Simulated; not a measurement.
**Sensitivity of the G0W0 gap of HfS2 (P-3m1)**

Aim: change settings of a G0W0 run on HfS2 (P-3m1) and see what moves.

Main program and level: unnamed code; G0W0 on PBE, plane waves, PAW; PAW set soft_1.

Most raw output is cut from this account.

### Step 1. Set-up

It takes space group P-3m1 (No. 164, trigonal). The conventional cell has a = 3.635 Å, b = 3.635 Å, c = 5.850 Å, α = 90.00°, β = 90.00°, γ = 120.00°. Hf has 6 S at 2.55 Å nearest. Nearest to S lie 3 Hf at 2.55 Å. Farther neighbours and most contacts between anions are not listed.

Geometry: measured lattice cell, ions relaxed with PBE; the structure entry is the Materials Project's. The runs that relaxed it are not among those shown. Spin-orbit coupling is left out unless a step names it.

### Step 2. The base run: 6×6×2 mesh, 199 empty bands, screening to 120 eV, PAW set soft_1 files

Now the one-shot GW correction: screening in the RPA, then the self-energy of the levels asked for. This step takes PAW set soft_1 files.

File input.yaml:

```yaml
crystal:
  lattice:
    - [3.635, 0.0, 0.0]
    - [-1.8175, 3.148002, 0.0]
    - [0.0, 0.0, 5.85]
  atoms:
    - { symbol: Hf, position: [0.0, 0.0, 0.0] }
    - { symbol: S, position: [0.6666666667, 0.3333333333, 0.753059903] }
    - { symbol: S, position: [0.3333333333, 0.6666666667, 0.246940097] }
kpoints:
  mp_grid: { grid: [6, 6, 2] }
hamiltonian:
  xc: pbe
  pseudopotentials: { kind: paw, paw: { folder: soft_1 } }
scf:
  occupations: { method: fixed }
gw:
  n_empty_bands: 199
  ecut_chi: 120
  qp_bands: [v2, c2]
  qp_kpoints: band_edges
  screening: { model: contour_deformation }
```

Run with:

```bash
dft run input.yaml --threads 3 --pin off --max-ram 92160MiB --backend cuda --events-out ev --progress --plain --runs-dir out --devices 1 --max-vram 13GiB
```

The job ended after 17 s (1 × NVIDIA H100 80GB HBM3 (shared by 6 runs) with 3 threads of AMD EPYC 7R13 (Zen 3), shared host; peak memory 1.2 GiB; 12 s of CPU time).

Numbers from this step:

* bands summed: 218
* RPA ε∞ on this mesh (eigenvalues): 5.168, 11.49, 11.49
* plane waves in the screening matrix: 197
* q-points in the mesh: 72
* G0W0 gap on the mesh: 1.859 eV
* k of the valence top: 0, 0, 0
* k of the conduction bottom: 0, -0.5, -0.5
* starting gap on the mesh: 0.9872 eV
* Z at the valence top: 0.7411
* Z at the conduction bottom: 0.7614
* least direct G0W0 gap on the computed points: 2.827 eV

The gap on the mesh goes from 0.99 eV to 1.86 eV, a correction of +0.87 eV. Between the two edge states, bare exchange in place of the xc potential would open the gap by 6.81 eV, and correlation takes back 5.93 eV.

### Step 3. Variant: wavefunction cutoff

Edit input.yaml of step 2 so:

```diff
@@ -17,4 +17,4 @@
 gw:
-  n_empty_bands: 199
-  ecut_chi: 120
+  n_empty_bands: 152
+  ecut_chi: 100
   qp_bands: [v2, c2]
@@ -22 +22,3 @@
   screening: { model: contour_deformation }
+basis:
+  ecutwfc: 300
```

Run time: 11 s. Hardware: 1 × NVIDIA H100 80GB HBM3 (shared by 6 runs) with 3 threads; peak memory 1.1 GiB.

The G0W0 gap on the mesh is 1.913 eV.

Against the base:

| setting | base | variant |
| --- | --- | --- |
| empty bands | 199 | 152 |
| screening cutoff (eV) | 120 | 100 |
| typed cutoff | - | 300 |

| quantity | variant | base |
| --- | --- | --- |
| starting gap on the mesh | 0.964 | 0.987 |
| G0W0 gap on the mesh | 1.913 | 1.859 |
| least direct G0W0 gap on the computed points | 2.910 | 2.827 |
| Z at the valence top | 0.742 | 0.741 |
| Z at the conduction bottom | 0.763 | 0.761 |

### Step 4. Variant: wider window of levels

Edit input.yaml of step 3 so:

```diff
@@ -19,6 +19,4 @@
   ecut_chi: 100
-  qp_bands: [v2, c2]
-  qp_kpoints: band_edges
+  qp_bands: [v8, c6]
+  qp_kpoints: [[0, 0, 0]]
   screening: { model: contour_deformation }
-basis:
-  ecutwfc: 300
```

The job ended after 20 s (1 × NVIDIA H100 80GB HBM3 (shared by 6 runs) with 3 threads; peak memory 1.1 GiB; 21 s of CPU time).

Absolute levels on the run's own zero. QP, by row:

| k index | band | KS (eV) | Sigma_x (eV) | Sigma_c (eV) | Vxc (eV) | Z | QP linearised (eV) | QP (eV) | source | doubts |
| --- | --- | --- | --- | --- | --- | --- | --- | --- | --- | --- |
| 0 | 12 | -3.482 | -81.95 | 13.31 | -65.77 | 0.6632 | -6.914 | -6.349 | root | energies_apart,sigma_c_rises |
| 0 | 13 | -2.723 | -35.63 | 8.191 | -26.55 | 0.6549 | -3.639 | -3.611 | root |  |
| 0 | 14 | 3.707 | -17.47 | 3.924 | -13.06 | 0.6813 | 3.207 | 3.214 | root |  |
| 0 | 15 | 5.692 | -18.76 | 2.796 | -15.51 | 0.7139 | 5.238 | 5.243 | root |  |
| 0 | 16 | 5.692 | -18.76 | 2.796 | -15.51 | 0.7139 | 5.238 | 5.243 | root |  |
| 0 | 17 | 8.405 | -18.67 | 1.837 | -16.39 | 0.7502 | 7.958 | 7.962 | root |  |
| 0 | 18 | 8.405 | -18.67 | 1.837 | -16.39 | 0.7502 | 7.958 | 7.962 | root |  |
| 0 | 19 | 8.554 | -18.5 | 1.96 | -16.09 | 0.7422 | 8.097 | 8.101 | root |  |
| 0 | 20 | 10.44 | -10.81 | -4.608 | -15.94 | 0.7549 | 10.96 | 10.96 | root |  |
| 0 | 21 | 10.44 | -10.81 | -4.608 | -15.94 | 0.7549 | 10.96 | 10.96 | root |  |
| 0 | 22 | 11.06 | -10.16 | -4.898 | -15.55 | 0.7388 | 11.56 | 11.55 | root |  |
| 0 | 23 | 13.83 | -11.63 | -4.584 | -16.85 | 0.7431 | 14.48 | 14.47 | root |  |
| 0 | 24 | 13.83 | -11.63 | -4.584 | -16.85 | 0.7431 | 14.48 | 14.47 | root |  |
| 0 | 25 | 13.98 | -7.529 | -4.666 | -12.47 | 0.7737 | 14.25 | 14.25 | root |  |

Against the base:

| setting | base | variant |
| --- | --- | --- |
| empty bands | 199 | 152 |
| screening cutoff (eV) | 120 | 100 |
| levels asked | v2 to c2 | v8 to c6 |
| points asked | band edges | [[0, 0, 0]] |

### Step 5. Results

```yaml
base: 1.86 eV, 17 s
wavefunction_cutoff: 1.91 eV, 11 s
wider_window_of_levels: direct gap at the listed points 2.86 eV, 20 s
```

**Reading.** Wavefunction cutoff: the gap moves by +0.05 eV (the plane-wave cutoff goes from 420 to 300 eV). The variant differs from the base in empty bands, screening cutoff and typed cutoff together, so the change can't be laid to one of them. Wider window of levels: only the listed points were computed; the least direct gap there is 2.86 eV, with empty bands, screening cutoff, levels asked and points asked changed against the base. All runs here use a coarse mesh and modest cutoffs; they test settings and are not final values. The 6×6×2 mesh is coarse for this cell (its supercell is 12 Å along the shortest edge). The RPA ε∞ on it, from the PBE start, is 5.17 and 11.49; such meshes misread the long-range screening, most where the gap is narrow. The many-body steps are scalar-relativistic: spin-orbit coupling is not in them.

[Paths, hosts, dates, memory and timing lines, banners, echoed tables and standing remarks are left out of the program output.]

[Logs are printed without paths, hosts, clocks, repeated set-up lines and the standing remarks that a program may print on its own settings, such as how far it seeks lower states.]

[Runs of the session that timed out or met a known fault of the program may be left out.]

[Cells called generated may have been cut or substituted from an entry of the Crystallography Open Database or the Materials Project.]

[Hosts, paths, dates, database ids (printed as entryN), source tags and the programs' standing remarks are cut or masked in the printed files.]
